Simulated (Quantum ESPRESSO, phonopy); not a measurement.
# BN: free energy at 0 K against volume, fitted and tested on a withheld row

The database entry behind the starting cell differs from later determinations by our own check (about 0.3 % short, minor phase), so it need not match the best structure at ambient conditions.

System: BN, 2 B and 2 N in the cell, space group P6_3/mmc. From the study “BN (P6_3/mmc): a volume series of phonon spectra”.

Method: DFT LDA, scalar-relativistic, plane waves, GBRV ultrasoft pseudopotentials (Quantum ESPRESSO 7.5). Settings shared by all rows: cutoff 45 Ry. The q-mesh is coarse, and the expansion can converge slowly with it.

The table, with one value held back:

| volume (Å³/atom) | free energy at 0 K (meV/atom) |
| --- | --- |
| 8.4297 | 1.34 |
| 8.56 | ? |
| 8.6904 | -0.02 |
| 8.8207 | -0.11 |
| 8.9511 | 0.10 |

Q: Fit the rows given and predict the free energy at 0 K at volume = 8.56 Å³/atom.

**Law.** Energy against volume follows the Birch–Murnaghan form, which is a polynomial in the Eulerian strain: second order (which fixes B′ at 4), a parabola in t = (V/8.6904)^(−2/3) − 1. In symbols, E = c0 + c1 t + c2 t², with free energy at 0 K in meV/atom.

**Fit.** Least squares on 4 rows gives c0 = -0.010705, c1 = 29.0296 and c2 = 1791.36.

| volume (Å³/atom) | t | computed | fit | computed − fit |
| --- | --- | --- | --- | --- |
| 8.4297 | 0.020513 | 1.34 | 1.339 | 0.001 |
| 8.6904 | 0 | -0.02 | -0.011 | -0.009 |
| 8.8207 | -0.0098725 | -0.11 | -0.123 | 0.013 |
| 8.9511 | -0.019512 | 0.10 | 0.105 | -0.005 |

The slope vanishes at t = -0.008103, so the minimum lies at V = 8.6904 × (1 + t)^(−3/2) = 8.797 Å³/atom. There B = V d²E/dV² = (4/9)(1 + t)² (d²E/dt²) / V = 28.5 GPa.

**Prediction.** At volume = 8.56 Å³/atom, t = 0.01013, so the law predicts 0.467 meV/atom. The computed value is 0.43 meV/atom, 0.037 below the prediction. The row lies between fitted rows, so this is an interpolation.

So the prediction fails: the law follows the fitted rows but not this one.

Wall times in the study that this comes from, which may hold more runs than are used here (LDA, BN, cutoff 45 Ry), on shared hosts:

| program | run | atoms | k-mesh | supercell | hardware | runs | wall time |
| --- | --- | --- | --- | --- | --- | --- | --- |
| Quantum ESPRESSO's pw.x | SCF | 4 | 9×9×4 | – | 8 MPI ranks of Arm Neoverse V1 | 1 | 2.2 s |
| Quantum ESPRESSO's pw.x | cell relaxation | 4 | 12×12×4 | – | 8 MPI ranks of Arm Neoverse V1 | 6 | 8.4 to 25 s each |
| Quantum ESPRESSO's pw.x | SCF | 4 | 12×12×4 | – | 8 MPI ranks of Arm Neoverse V1 | 6 | 3.3 to 3.9 s each |
| Quantum ESPRESSO's ph.x | phonons by linear response | 4 | 12×12×4 | – | 8 MPI ranks of Arm Neoverse V1 | 6 | 51 to 57 s each |
| Quantum ESPRESSO's pw.x | SCF | 72 in the unit cell | 3×3×2 | 3×3×2 | 4 MPI ranks of Arm Neoverse V1 | 6 | 16 to 19 min each |
| Quantum ESPRESSO's pw.x | SCF | 72 in the unit cell | 3×3×1 | 3×3×2 | 4 MPI ranks of Arm Neoverse V1 | 1 | 13 min |

Each time is that of one step. Some steps read the files of earlier runs, which need not all be listed here.

[Hosts, paths, dates, database ids (printed as entryN), source tags and the programs' standing remarks are cut or masked in the printed files.]

[A step with changed settings may run another functional than the one named; its input shows which.]
